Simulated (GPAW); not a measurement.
**Angle-resolved view of monolayer T-HfS2, strain +3 %**

Wanted: the bands by layer, the work function or ionisation potential, and valence spectra of monolayer T-HfS2, strain +3 %. Spin–orbit coupling is left out of the bands unless a step names it.

Calculated with GPAW 26.7.0; DFT, PBEsol, PAW datasets of GPAW, plane waves, scalar-relativistic.

### 1. Starting point

The cell holds 3 atoms: 2 S and 1 Hf. Its edges and angles: a = 3.749 Å, b = 3.749 Å, c = 17.859 Å, α = 90.0°, β = 90.0°, γ = 120.0°. It derives from HfS2. How the cell was made: sheets cut from a layered crystal; 1 sheet; biaxial strain (%): 3. Regions: L1, 1 atom (1 S); L2, 1 atom (1 Hf); L3, 1 atom (1 S). Vacuum lies along c.

Coordinates:

```cif
data_structure
_symmetry_space_group_name_H-M 'P 1'
_symmetry_Int_Tables_number 1
_cell_length_a 3.7489
_cell_length_b 3.7489
_cell_length_c 17.8588
_cell_angle_alpha 90.000
_cell_angle_beta 90.000
_cell_angle_gamma 120.000
_cell_volume 217.36
loop_
_atom_site_label
_atom_site_type_symbol
_atom_site_fract_x
_atom_site_fract_y
_atom_site_fract_z
_atom_site_occupancy
S1 S 0.33333 0.66667 0.58004 1
Hf2 Hf 0.00000 0.00000 0.50000 1
S3 S 0.66667 0.33333 0.41996 1
```

### 2. Relaxation

Levels and vacuum steps follow bond lengths, so the atoms are relaxed first.

File run.py:

```python
import json
import numpy as np
from ase import Atoms
from ase.parallel import paropen
from gpaw import GPAW, PW, FermiDirac, Mixer, MixerDif, setup_paths
from ase.constraints import FixAtoms
from ase.optimize import BFGS

setup_paths.insert(0, '.')
atoms = Atoms(['S', 'Hf', 'S'],
              cell=[[3.748854, 0.0, 0.0], [-1.874427, 3.246603, 0.0], [0.0, 0.0, 17.858806]],
              scaled_positions=[[0.333333, 0.666667, 0.580039], [0.0, 0.0, 0.5], [0.666667, 0.333333, 0.419961]],
              pbc=(True, True, True))
params = dict(mode=PW(420),
              xc='PBEsol',
              kpts={'size': (6, 6, 1), 'gamma': True},
              occupations=FermiDirac(0.02),
              nbands=-8,
              maxiter=200,
              txt='gs.txt',
              mixer=Mixer(0.05, 8, 80))
atoms.calc = calc = GPAW(**params)
opt = BFGS(atoms, trajectory='relax.traj', logfile='relax.log')
done = opt.run(fmax=0.03, steps=45)
atoms.get_potential_energy()
ef = calc.get_fermi_level()
nk, ns = len(calc.get_ibz_k_points()), calc.get_number_of_spins()
out = dict(free=atoms.get_potential_energy(force_consistent=True), ef=ef, nel=calc.get_number_of_electrons(), cell=atoms.cell[:], frac=atoms.get_scaled_positions(wrap=False),
           eig=[[calc.get_eigenvalues(k, s) for k in range(nk)] for s in range(ns)], forces=atoms.get_forces(apply_constraint=False), done=bool(done))
out['v'] = calc.get_electrostatic_potential().mean(axis=(0, 1))
with paropen('out.json', 'w') as f:
    json.dump(out, f, default=lambda a: a.tolist())
```

Started as:

```
$ gpaw-setup -f PBEsol S > setup.log
$ gpaw-setup -f PBEsol Hf > setup.log
$ OMP_NUM_THREADS=1 mpirun -n 2 gpaw python run.py > run.log
```

Numbers of over 12 decimals in the logs are rounded to 6 here.

The log of the run:

```text
__  _  _
 | _ |_)|_||  |
 |__||  | ||/\| - 26.7.0

units:  Angstrom and eV
cores:  2
OpenMP: True

Versions:

Paths:
        _gpaw.cpython-312-x86_64-linux-gnu.so

Git-hashes:

OMP_NUM_THREADS: 1

Environment variables:
  GPAW_CPUPY:          False
  GPAW_DEBUG:          False
  GPAW_MPI_BACKEND:    cgpaw
  GPAW_MPI_OPTIONS:    None
  GPAW_NO_C_EXTENSION: False
  GPAW_NO_GPU_MPI:     False
  GPAW_TRACE:          False
  GPAW_USE_GPUS:       False

Input parameters:
  mode=PW(ecut=420.0),
  kpts=MonkhorstPack(size=(6, 6, 1), gamma=True),
  maxiter=200,
  mixer=Pulay(name='pulay', nmaxold=8, beta=0.05, weight=80, sigma=0.015, g_ss=None),
  nbands=-8,
  occupations=Occupations(name='fermi-dirac', width=0.02, fixmagmom=False),
  xc=XC(name='PBEsol')

Diagonalizing LCAO Hamiltonian
Converting LCAO to pw mode

        S

       Hf
            S

Atoms  # Å, Bohr magnetons
|   | symbol |         x |        y |         z |    initial magnetic moments |
|---|--------|-----------|----------|-----------|-----------------------------|
| 0 |      S | -0.000002 | 2.164403 | 10.358804 | ( 0.0000,  0.0000,  0.0000) |
| 1 |     Hf |  0.000000 | 0.000000 |  8.929403 | ( 0.0000,  0.0000,  0.0000) |
| 2 |      S |  1.874429 | 1.082200 |  7.500002 | ( 0.0000,  0.0000,  0.0000) |

Unit cell  # Å
| periodic |         x |        y |         z |   lengths |     angles |
|----------|-----------|----------|-----------|-----------|------------|
|      yes |  3.748854 | 0.000000 |  0.000000 |  3.748854 |  90.000000 |
|      yes | -1.874427 | 3.246603 |  0.000000 |  3.748854 |  90.000000 |
|      yes |  0.000000 | 0.000000 | 17.858806 | 17.858806 | 119.999998 |

Number of symmetries: 2
Symmetry operations  # r_c * U_cc + t_c -> r_c
|   | kind |            matrix            |
|---|------|------------------------------|
| 0 |  E   |  1, 0, 0,  0, 1, 0,  0, 0, 1 |
| 1 |  i   | -1, 0, 0,  0,-1, 0,  0, 0,-1 |

BZ-sampling:
  Number of BZ points: 36
  Number of IBZ points: 20

  Monkhorst-Pack size: [6, 6, 1]
  Monkhorst-Pack shift: [0.083333, 0.083333, 0.0]

K-points  # in reciprocal-cell coordinates
|     |                                coordinates |     weight |
|-----|--------------------------------------------|------------|
|   0 | (  0.00000000,   0.00000000,   0.00000000) | 0.02777778 |
|   1 | (  0.00000000,   0.16666667,   0.00000000) | 0.05555556 |
|   2 | (  0.00000000,   0.33333333,   0.00000000) | 0.05555556 |
|   3 | (  0.00000000,   0.50000000,   0.00000000) | 0.02777778 |
|   4 | (  0.16666667,  -0.33333333,   0.00000000) | 0.05555556 |
|   5 | (  0.16666667,  -0.16666667,   0.00000000) | 0.05555556 |
|   6 | (  0.16666667,   0.00000000,   0.00000000) | 0.05555556 |
|   7 | (  0.16666667,   0.16666667,   0.00000000) | 0.05555556 |
|   8 | (  0.16666667,   0.33333333,   0.00000000) | 0.05555556 |
|   9 | (  0.16666667,   0.50000000,   0.00000000) | 0.05555556 |
| ... |                                            |            |
|  19 | (  0.50000000,   0.50000000,   0.00000000) | 0.02777778 |

Plane wave coefficients: 4264
Cutoff: 420.0 eV

Spin-components: 1 (collinear spins)
Bands:           20
Projectors:      16
Spin-degeneracy: 2
Datatype:        complex128

  Storage: CPU
  Wave functions: 27_257_600 bytes (13_628_800 per core)
  Projectors: 31_346_240 bytes (15_673_120 per core)

Parallelization:
  kpt:    2
  domain: 1
  band:   1

Density:
  Valence electrons: 24.0
  Components: 1
  Grid points: [18 18 90]
  Charge: 0.0  # |e|

Potential:
  Grid points: [18 18 90]

species:
  S:
    name:    Sulfur
    Z:       16.0
    valence: 6
    core:    10
    charge:  0.0  # [|e|]
    compensation charges:
      type: gauss
      rc: 0.24  # [Å]
      lmax: 2
    cutoffs:
      filter: 1.77  # [Å]
      core: 1.66  # [Å]
    projectors
    | kind |    occ | energy [eV] | rcut [Å] |
    |------|--------|-------------|----------|
    |   3s |  2.000 |     -17.192 |    0.974 |
    |   3p |  4.000 |      -6.978 |    0.979 |
    |    s |        |      10.020 |    0.974 |
    |    p |        |      20.234 |    0.979 |
    |    d |        |       0.000 |    0.900 |

    Using partial waves for S as LCAO basis

  Hf:
    name:    Hafnium
    Z:       72.0
    valence: 12
    core:    60
    charge:  0.0  # [|e|]
    compensation charges:
      type: gauss
      rc: 0.41  # [Å]
      lmax: 2
    cutoffs:
      filter: 2.36  # [Å]
      core: 4.02  # [Å]
    projectors
    | kind |    occ | energy [eV] | rcut [Å] |
    |------|--------|-------------|----------|
    |   5s |  2.000 |     -66.855 |    1.397 |
    |   6s |  2.000 |      -5.120 |    1.397 |
    |   5p |  6.000 |     -35.615 |    1.307 |
    |   6p |  0.000 |      -1.375 |    1.307 |
    |   5d |  2.000 |      -2.724 |    1.334 |
    |    d |        |      24.487 |    1.334 |

    Using partial waves for Hf as LCAO basis

Reference energy: -431442.773977  # eV

eigensolver:
  PPCG
  Converge bands: occupied
  niter=2

density mixing:
  Pulay-Mixer
  Linear mixing parameters: 0.05
  Old densities: 8
  Fourier metric: weight=80, sigma=0.015

occupation numbers:
  Fermi-Dirac:
    width: 0.0200  # eV

poisson solver:
  ecut: 3360.0  # eV

xc functional:
  name: PBEsol with 2 nearest neighbor stencil

Initialization done in: 4.010 s

convergence criteria:
- Maximum [total energy] change in last 3 cyles: 0.0005 eV / valence electron
- Maximum integral of absolute [dens]ity change: 0.0001 electrons / valence electron
- Maximum integral of absolute [eigenst]ate change: 4e-08 eV^2 / valence electron
maximum number of iterations: 200

SCF iterations
|iter     |     time |      energy | eigst |  dens |
|---------|----------|-------------|-------|-------|
|iter:   1|          |  -22.296427 | -0.12 |       |
|iter:   2|          |  -22.079883 | -1.61 | -1.00 |
|iter:   3|          |  -21.421480 | -1.34 | -1.06 |
|iter:   4|          |  -21.386859 | -2.32 | -1.36 |
|iter:   5|          |  -21.362941 | -2.08 | -1.45 |
|iter:   6|          |  -21.386798 | -2.52 | -1.71 |
|iter:   7|          |  -21.364193 | -2.89 | -1.90 |
|iter:   8|          |  -21.364288 | -4.12 | -2.66 |
|iter:   9|          |  -21.363497c| -3.93 | -2.65 |
|iter:  10|          |  -21.363471c| -4.98 | -3.20 |
|iter:  11|          |  -21.363461c| -5.49 | -3.45 |
|iter:  12|          |  -21.363460c| -6.17 | -4.13c|
|iter:  13|          |  -21.363460c| -6.66 | -4.44c|
|iter:  14|          |  -21.363460c| -7.06 | -4.72c|
|iter:  15|          |  -21.363460c| -7.51c| -5.25c|

Converged in 15 steps
SCF loop duration: 30.726 s (2.048 s/step)
Energy contributions relative to reference atoms: (reference = -431442.773977)

Energy contributions:
  Kinetic:           7.061111
  Coulomb:         -11.810353
  Zero:             -0.329073
  External:          0.000000
  Xc:              -16.285145
  Entropy:          -0.000000
  Spinorbit:         0.000000
  ----------------------------
  Free energy:     -21.363460
  Extrapolated:    -21.363460

dipole moment: (-6.825026, -11.821292, -0.000071)  # |e|*Ang

Fermi level: -2.220
Eigenvalues  # (at kpt = [0.000, 0.000, 0.000])
| band index |      eig [eV] | occ [0-2] |
|------------|---------------|-----------|
|          0 |       -64.969 |     2.000 |
|        ... |               |           |
|          4 |       -15.427 |     2.000 |
|          5 |       -14.109 |     2.000 |
|          6 |        -6.644 |     2.000 |
|          7 |        -5.494 |     2.000 |
|          8 |        -5.494 |     2.000 |
|          9 |        -3.584 |     2.000 |
|         10 |        -2.984 |     2.000 |
|         11 |        -2.984 |     2.000 |
|         12 |        -0.967 |     0.000 |
|         13 |        -0.967 |     0.000 |
|         14 |        -0.197 |     0.000 |
|         15 |         2.311 |     0.000 |
|         16 |         2.652 |     0.000 |
|         17 |         2.652 |     0.000 |
|         18 |         2.932 |     0.000 |
|         19 |         3.667 |     0.000 |

Gap: 1.439 eV
Transition (v -> c):
  (s=0, k=0, n=11, [0.00, 0.00, 0.00]) -> (s=0, k=19, n=12, [0.50, 0.50, 0.00])
Direct/indirect transitions are different
Direct gap: 2.017 eV
Transition at: (s=0, k=0, n=11, [0.00, 0.00, 0.00])

Forces  # eV/Ang
|        x |        y |        z |
|----------|----------|----------|
| -0.00000 |  0.00002 | -0.56717 |  # S    0
|  0.00000 |  0.00000 |  0.00000 |  # Hf   1
|  0.00000 | -0.00002 |  0.56717 |  # S    2

Force computation time: 0.215  # s

        S

       Hf
            S

Atoms  # Å, Bohr magnetons
|   | symbol |         x |        y |         z |    initial magnetic moments |
|---|--------|-----------|----------|-----------|-----------------------------|
| 0 |      S | -0.000002 | 2.164403 | 10.350701 | ( 0.0000,  0.0000,  0.0000) |
| 1 |     Hf |  0.000000 | 0.000000 |  8.929403 | ( 0.0000,  0.0000,  0.0000) |
| 2 |      S |  1.874429 | 1.082200 |  7.508105 | ( 0.0000,  0.0000,  0.0000) |

Unit cell  # Å
| periodic |         x |        y |         z |   lengths |     angles |
|----------|-----------|----------|-----------|-----------|------------|
|      yes |  3.748854 | 0.000000 |  0.000000 |  3.748854 |  90.000000 |
|      yes | -1.874427 | 3.246603 |  0.000000 |  3.748854 |  90.000000 |
|      yes |  0.000000 | 0.000000 | 17.858806 | 17.858806 | 119.999998 |

Initialization done in: 0.499 s

convergence criteria:
- Maximum [total energy] change in last 3 cyles: 0.0005 eV / valence electron
- Maximum integral of absolute [dens]ity change: 0.0001 electrons / valence electron
- Maximum integral of absolute [eigenst]ate change: 4e-08 eV^2 / valence electron
maximum number of iterations: 200

SCF iterations
|iter     |     time |      energy | eigst |  dens |
|---------|----------|-------------|-------|-------|
|iter:   1|          |  -21.375627 | -3.20 |       |
|iter:   2|          |  -21.374817 | -5.06 | -2.53 |
|iter:   3|          |  -21.372632c| -3.78 | -2.61 |
|iter:   4|          |  -21.372465c| -5.16 | -2.99 |
|iter:   5|          |  -21.372055c| -4.59 | -3.17 |
|iter:   6|          |  -21.371995c| -4.82 | -3.20 |
|iter:   7|          |  -21.371974c| -5.90 | -3.43 |
|iter:   8|          |  -21.371970c| -6.11 | -3.69 |
|iter:   9|          |  -21.371970c| -7.79c| -4.48c|

Converged in 9 steps
SCF loop duration: 19.331 s (2.148 s/step)
Energy contributions relative to reference atoms: (reference = -431442.773977)

Energy contributions:
  Kinetic:           7.865128
  Coulomb:         -12.479273
  Zero:             -0.329916
  External:          0.000000
  Xc:              -16.427909
  Entropy:          -0.000000
  Spinorbit:         0.000000
  ----------------------------
  Free energy:     -21.371970
  Extrapolated:    -21.371970

dipole moment: (-6.824668, -11.820672, -0.000335)  # |e|*Ang

Fermi level: -2.220
Eigenvalues  # (at kpt = [0.000, 0.000, 0.000])
| band index |      eig [eV] | occ [0-2] |
|------------|---------------|-----------|
|          0 |       -64.952 |     2.000 |
|        ... |               |           |
|          4 |       -15.447 |     2.000 |
|          5 |       -14.107 |     2.000 |
|          6 |        -6.644 |     2.000 |
|          7 |        -5.526 |     2.000 |
|          8 |        -5.526 |     2.000 |
|          9 |        -3.578 |     2.000 |
|         10 |        -2.989 |     2.000 |
|         11 |        -2.989 |     2.000 |
|         12 |        -0.971 |     0.000 |
|         13 |        -0.970 |     0.000 |
|         14 |        -0.176 |     0.000 |
|         15 |         2.332 |     0.000 |
|         16 |         2.693 |     0.000 |
|         17 |         2.693 |     0.000 |
|         18 |         2.934 |     0.000 |
|         19 |         3.534 |     0.000 |

Gap: 1.461 eV
Transition (v -> c):
  (s=0, k=0, n=11, [0.00, 0.00, 0.00]) -> (s=0, k=19, n=12, [0.50, 0.50, 0.00])
Direct/indirect transitions are different
Direct gap: 2.019 eV
Transition at: (s=0, k=0, n=11, [0.00, 0.00, 0.00])

Forces  # eV/Ang
|        x |        y |        z |
|----------|----------|----------|
|  0.00002 |  0.00001 | -0.48345 |  # S    0
|  0.00000 |  0.00000 |  0.00000 |  # Hf   1
| -0.00002 | -0.00001 |  0.48345 |  # S    2

Force computation time: 0.141  # s

        S

       Hf
            S

Atoms  # Å, Bohr magnetons
|   | symbol |        x |         y |         z |    initial magnetic moments |
|---|--------|----------|-----------|-----------|-----------------------------|
| 0 |      S | 0.000000 |  2.164404 | 10.303913 | ( 0.0000,  0.0000,  0.0000) |
| 1 |     Hf | 0.000000 | -0.000000 |  8.929403 | ( 0.0000,  0.0000,  0.0000) |
| 2 |      S | 1.874427 |  1.082199 |  7.554893 | ( 0.0000,  0.0000,  0.0000) |

Unit cell  # Å
| periodic |         x |        y |         z |   lengths |     angles |
|----------|-----------|----------|-----------|-----------|------------|
|      yes |  3.748854 | 0.000000 |  0.000000 |  3.748854 |  90.000000 |
|      yes | -1.874427 | 3.246603 |  0.000000 |  3.748854 |  90.000000 |
|      yes |  0.000000 | 0.000000 | 17.858806 | 17.858806 | 119.999998 |

Initialization done in: 0.585 s

convergence criteria:
- Maximum [total energy] change in last 3 cyles: 0.0005 eV / valence electron
- Maximum integral of absolute [dens]ity change: 0.0001 electrons / valence electron
- Maximum integral of absolute [eigenst]ate change: 4e-08 eV^2 / valence electron
maximum number of iterations: 200

SCF iterations
|iter     |     time |      energy | eigst |  dens |
|---------|----------|-------------|-------|-------|
|iter:   1|          |  -21.510252 | -1.67 |       |
|iter:   2|          |  -21.485017 | -3.50 | -1.78 |
|iter:   3|          |  -21.413932 | -2.21 | -1.86 |
|iter:   4|          |  -21.410379 | -3.67 | -2.25 |
|iter:   5|          |  -21.397290 | -3.16 | -2.38 |
|iter:   6|          |  -21.394694 | -3.91 | -2.48 |
|iter:   7|          |  -21.394719c| -4.74 | -3.01 |
|iter:   8|          |  -21.394618c| -4.84 | -2.96 |
|iter:   9|          |  -21.394612c| -6.36 | -3.57 |
|iter:  10|          |  -21.394612c| -6.65 | -3.80 |
|iter:  11|          |  -21.394611c| -7.02 | -4.01c|
|iter:  12|          |  -21.394611c| -7.62c| -4.59c|

Converged in 12 steps
SCF loop duration: 19.877 s (1.656 s/step)
Energy contributions relative to reference atoms: (reference = -431442.773977)

Energy contributions:
  Kinetic:          12.420342
  Coulomb:         -16.232009
  Zero:             -0.333184
  External:          0.000000
  Xc:              -17.249760
  Entropy:          -0.000000
  Spinorbit:         0.000000
  ----------------------------
  Free energy:     -21.394611
  Extrapolated:    -21.394611

dipole moment: (-6.822574, -11.817046, -0.000122)  # |e|*Ang

Fermi level: -1.860
Eigenvalues  # (at kpt = [0.000, 0.000, 0.000])
| band index |      eig [eV] | occ [0-2] |
|------------|---------------|-----------|
|          0 |       -64.855 |     2.000 |
|        ... |               |           |
|          4 |       -15.562 |     2.000 |
|          5 |       -14.086 |     2.000 |
|          6 |        -6.646 |     2.000 |
|          7 |        -5.716 |     2.000 |
|          8 |        -5.716 |     2.000 |
|          9 |        -3.541 |     2.000 |
|         10 |        -3.013 |     2.000 |
|         11 |        -3.013 |     2.000 |
|         12 |        -0.988 |     0.000 |
|         13 |        -0.988 |     0.000 |
|         14 |        -0.051 |     0.000 |
|         15 |         2.449 |     0.000 |
|         16 |         2.932 |     0.000 |
|         17 |         2.934 |     0.000 |
|         18 |         2.950 |     0.000 |
|         19 |         3.380 |     0.000 |

Gap: 1.590 eV
Transition (v -> c):
  (s=0, k=0, n=11, [0.00, 0.00, 0.00]) -> (s=0, k=19, n=12, [0.50, 0.50, 0.00])
Direct/indirect transitions are different
Direct gap: 2.025 eV
Transition at: (s=0, k=0, n=11, [0.00, 0.00, 0.00])

Forces  # eV/Ang
|        x |        y |        z |
|----------|----------|----------|
| -0.00000 |  0.00000 |  0.00695 |  # S    0
|  0.00000 |  0.00000 |  0.00000 |  # Hf   1
|  0.00000 | -0.00000 | -0.00695 |  # S    2

Force computation time: 0.110  # s
```

Elapsed: 78 s, on 2 MPI ranks of Intel Xeon at 2.80GHz (Skylake/Cascade Lake), shared host.

Relaxation path:

```
step  energy less that of the first step (eV)  largest force (eV/Å)
   1                                   0.0000                0.5672
   2                                  -0.0085                0.4835
   3                                  -0.0312                0.0070
```

The atoms that moved most (Å):

```
atom     dx     dy      dz  length
  S1  0.000  0.000  -0.055   0.055
  S3  0.000  0.000   0.055   0.055
```

Final coordinates:

```xyz
3
Lattice="3.7489 0.0000 0.0000 -1.8744 3.2466 0.0000 0.0000 0.0000 17.8588" Properties=species:S:1:pos:R:3
S     0.0000    2.1644   10.3039
Hf    0.0000    0.0000    8.9294
S     1.8744    1.0822    7.5549
```

This step gave:

```yaml
free_energy: -21.39 eV
fermi_energy: -1.860 eV
gap_on_the_k_mesh: 1.590 eV
ionisation_potential_upper_face: 6.595 eV
upper_vacuum_level_less_the_lowest_empty_level_kohn_sham_affinity: 5.005 eV
ionisation_potential_lower_face: 6.595 eV
```

The relaxation ends 10 meV an atom lower, with a reported largest force of 0.0070 eV/Å.

[end of part 1 of 3]

[Logs are printed without paths, hosts, clocks, repeated set-up lines and the standing remarks that a program may print on its own settings, such as how far it seeks lower states.]

[Hosts, paths, dates, database ids (printed as entryN), source tags and the programs' standing remarks are cut or masked in the printed files.]

[Maps of the electrostatic potential energy from the unnamed code leave out the sawtooth potential of an applied field or a dipole correction, so their vacuum need not be flat; work functions include it.]
